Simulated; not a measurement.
# Magnetic state of CrAu4 from several starts, part 2 of 2

Does CrAu4 prefer parallel or opposed moments?

Plane-wave spin-polarised DFT; first run at PBEsol; each input names its own settings.

So far, largest site moment (μB): step 2 (run 1 (ferro +)) 3.48; step 3 (order 2, typed as antiferro q=(0,1/2,0) +−) 3.53.

In doubt: couplings from runs with rigid moments are approximate, which bears on exchange couplings and what follows from them.

## Step 4: Order 3, typed as antiferro q=(1/2,1/2,1/2) +−

Level of this step: PBEsol; plane-wave spin-polarised DFT, collinear, PAW, self-consistent single point; PAW set soft_1.

The density is converged from the given moments; the state reached depends on that start.

This order needs a doubled cell of 10 atoms.

This run holds the same structure in another cell (a 5.019 → 10.038 Å, b 10.038 → 4.076 Å, c 5.019 → 6.486 Å, α 99.5 → 90.0°, β 99.5 → 49.7°, γ 132.1 → 66.0°).

input.yaml

```yaml
crystal:
  lattice:
    - [-6.4864093902, 6.4864093902, 4.07631688]
    - [0.0, 0.0, 4.07631688]
    - [0.0, 6.4864093902, 0.0]
  atoms:
    - { symbol: Cr, position: [0.0, 0.0, 0.0], spin: 2.5 }
    - { symbol: Cr, position: [0.5, 0.0, 0.0], spin: -2.5 }
    - { symbol: Au, position: [0.7968045, 0.2031955, 0.80562496] }
    - { symbol: Au, position: [0.2968045, 0.2031955, 0.80562496] }
    - { symbol: Au, position: [0.7031955, 0.7968045, 0.19437504] }
    - { symbol: Au, position: [0.2031955, 0.7968045, 0.19437504] }
    - { symbol: Au, position: [0.60242946, 0.39757054, 0.60076604] }
    - { symbol: Au, position: [0.10242946, 0.39757054, 0.60076604] }
    - { symbol: Au, position: [0.89757054, 0.60242946, 0.39923396] }
    - { symbol: Au, position: [0.39757054, 0.60242946, 0.39923396] }
magnetization:
  spin_polarized: true
kpoints:
  mp_grid: { grid: [6, 12, 12] }
hamiltonian:
  xc: pbesol
  pseudopotentials: { kind: paw, paw: { folder: soft_1 }, xc_functional: pbe }
scf:
  occupations: { method: fermi_dirac, width: 0.1 }
  lower_state_search: "off"
checkpoint:
  write: ground.run
  compress: false
  write_wavefunctions: false
  write_every: 100000
```

Launch:

```bash
dft run input.yaml --threads 4 --pin off --max-ram 8192MiB --backend cpu --events-out ev --progress --plain --runs-dir out
```

Numbers of over 12 decimals in the logs are rounded to 6 here.

What it wrote:

```text
[...]
Crystal: 10 atoms, lattice volume = 171.505 Å³
Basis set: ecut = 420 eV, 3369 PW (Γ)
Bands: 111, of which v1, the nominal top of the filled ones, is band 90 counted from 1 (89 counted from 0)
Symmetry: 8 space group operations
[...]
k-points: 134 of 864
[...]
Starting moments: Σ|m| = 5 μB on 2 of 10 sites
[...]
Per-site moments (μB) at R_I (Å): [(3.517107, 1.188537), (-3.517107, 1.188537), (-0.030832, 1.180335), (0.030832, 1.180335), (0.030832, 1.180335), (-0.030832, 1.180335), (-0.030832, 1.180335), (0.030832, 1.180335), (0.030832, 1.180335), (-0.030832, 1.180335)]
Free energy (F): -110768.649291 eV
[...]
Internal energy: -110768.520215 eV  (E = F + TS)
E sigma→0 (E₀):  -110768.584753 eV
Entropy (-TS):   -0.129076 eV (-12.908 meV/atom)
Fermi energy:    18.724726 eV
[...]
[key lines of the parts left out:]
SCF converged after 15 iterations
Magnetization: 0.0000 μB (90.0000 up, 90.0000 down)
```

It took 65 s on 4 threads of Arm Neoverse V1, shared host; peak memory 2.7 GiB.

Site moment by atom:

```csv
atom,site moment (μB)
Cr1,3.52
Cr2,-3.52
Au3,-0.03
Au4,0.03
Au5,0.03
Au6,-0.03
Au7,-0.03
Au8,0.03
Au9,0.03
Au10,-0.03
```

The run ends antiferromagnetic, with moments up to 3.52 μB, 16.1 meV an atom below the first run in free energy.

## Step 5: Start 4: antiferro q=(0,0,1/2) +−

This order needs a doubled cell of 10 atoms.

This run holds the same structure in another cell (a 10.038 → 5.019 Å, b 4.076 → 5.019 Å, c 6.486 → 10.038 Å, α 90.0 → 99.5°, β 49.7 → 99.5°, γ 66.0 → 132.1°).

input.yaml, the sections that differ from step 4:

```yaml
crystal:
  lattice:
    - [-3.2432046951, 3.2432046951, 2.03815844]
    - [3.2432046951, -3.2432046951, 2.03815844]
    - [6.4864093902, 6.4864093902, -4.07631688]
  atoms:
    - { symbol: Cr, position: [0.0, 0.0, 0.0], spin: 2.5 }
    - { symbol: Cr, position: [0.0, 0.0, 0.5], spin: -2.5 }
    - { symbol: Au, position: [0.60242946, 0.2031955, 0.40281248] }
    - { symbol: Au, position: [0.60242946, 0.2031955, 0.90281248] }
    - { symbol: Au, position: [0.39757054, 0.7968045, 0.09718752] }
    - { symbol: Au, position: [0.39757054, 0.7968045, 0.59718752] }
    - { symbol: Au, position: [0.2031955, 0.39757054, 0.30038302] }
    - { symbol: Au, position: [0.2031955, 0.39757054, 0.80038302] }
    - { symbol: Au, position: [0.7968045, 0.60242946, 0.19961698] }
    - { symbol: Au, position: [0.7968045, 0.60242946, 0.69961698] }
kpoints:
  mp_grid: { grid: [12, 12, 6] }
# magnetization, hamiltonian, scf, checkpoint: as in step 4
```

What it wrote:

```text
[...]
Crystal: 10 atoms, lattice volume = 171.505 Å³
Basis set: ecut = 420 eV, 3383 PW (Γ)
Bands: 111, of which v1, the nominal top of the filled ones, is band 90 counted from 1 (89 counted from 0)
Symmetry: 4 space group operations
[...]
k-points: 242 of 864
[...]
Starting moments: Σ|m| = 5 μB on 2 of 10 sites
[...]
Free energy (F): -110768.598940 eV
[...]
Internal energy: -110768.456989 eV  (E = F + TS)
E sigma→0 (E₀):  -110768.527965 eV
Entropy (-TS):   -0.141952 eV (-14.195 meV/atom)
Fermi energy:    18.694881 eV
[...]
[key lines of the parts left out:]
SCF converged after 16 iterations
Magnetization: 0.0000 μB (90.0000 up, 90.0000 down)
```

It took 95 s on 4 threads; peak memory 4.3 GiB; 6.3 min of CPU time.

The run ends antiferromagnetic, with moments up to 3.51 μB, 11.1 meV an atom below the first run in free energy.

## Step 6: Ranking

Lowest of the starts tried; no proof of the ground state. Ranking, by row:

```csv
typed order,final state,order kept,energy over the lowest (meV an atom),energy (meV a magnetic atom),largest moment (μB),net moment (μB a cell),atoms
"antiferro q=(1/2,1/2,1/2) +-",antiferromagnetic,yes,0,0,3.517,0,10
"antiferro q=(0,0,1/2) +-",antiferromagnetic,yes,5.035,25.18,3.514,0,10
"antiferro q=(0,1/2,0) +-",antiferromagnetic,yes,14.31,71.53,3.526,0,10
ferro +,ferromagnetic,yes,16.09,80.43,3.477,3.727,5
```

## Step 7: Do the couplings give these energies?

Couplings from a run on the lowest state (rigid moments), the nearest shells, then any above a tenth of the largest J:

```csv
pair,distance (Å),mean J (meV),range within the shell (meV)
Cr–Cr,4.08,10.3,0
Cr–Cr,5.02,-2.67,0
Cr–Cr,6.49,-0.241,0
Cr–Cr,7.64,-0.969,0
Cr–Cr,7.66,-0.358,0
Cr–Cr,8.15,-1.77,0
Cr–Cr,9.17,0.221,0
Cr–Cr,10.04,0.130,0
```

With E = −Σ J e·e over ordered pairs, summed pair by pair out to 11.18 Å, the orders cost (meV a magnetic atom):

```csv
typed order,self-consistent,from the couplings
"antiferro q=(1/2,1/2,1/2) +-",0.0,0.0
"antiferro q=(0,0,1/2) +-",25.2,15.3
"antiferro q=(0,1/2,0) +-",71.5,67.6
ferro +,80.4,67.8
```

## Step 8: What came out

```
lowest state found                : antiferromagnetic (typed antiferro q=(1/2,1/2,1/2) +−)
largest site moment in that state : 3.52 μB
net moment a cell in that state   : 0 μB
next state                        : antiferromagnetic, 25.2 meV a magnetic atom higher
```

In words: Of the runs that finished, the antiferromagnetic state from the start «antiferro q=(1/2,1/2,1/2) +−» lies lowest, with moments up to 3.52 μB, 25 meV a magnetic atom below the next, another antiferromagnetic state. The moments on Cr change by no more than 2 % between the orders, so they keep their size. The couplings rank the orders as the self-consistent runs do; the largest miss is 12.6 meV, on an order at 80.4 meV.

**Limits.** Only free energies at a smearing of 0.1 eV are compared; with states at the Fermi level the differences shift at zero width. Only 4 distinct end states were reached, which is no proof of the ground state: further patterns and wavevectors are not in the ranking. The cell is a computed entry of a database, at its computed volume; whether it is the phase that this substance takes at low temperature was not checked, so the results belong to this structure alone. The program's own search for lower states was off in the run that this rests on.

[Logs and program files are shortened in this print: banners, set-up blocks, solver, clock and traceback lines can be left out without a mark of their own.]

[Logs are printed without paths, hosts, clocks, repeated set-up lines and the standing remarks that a program may print on its own settings, such as how far it seeks lower states.]

[Hosts, paths, dates, database ids (printed as entryN), source tags and the programs' standing remarks are cut or masked in the printed files.]

[Where a cell is said to come from a database of computed structures, the database is the Materials Project.]
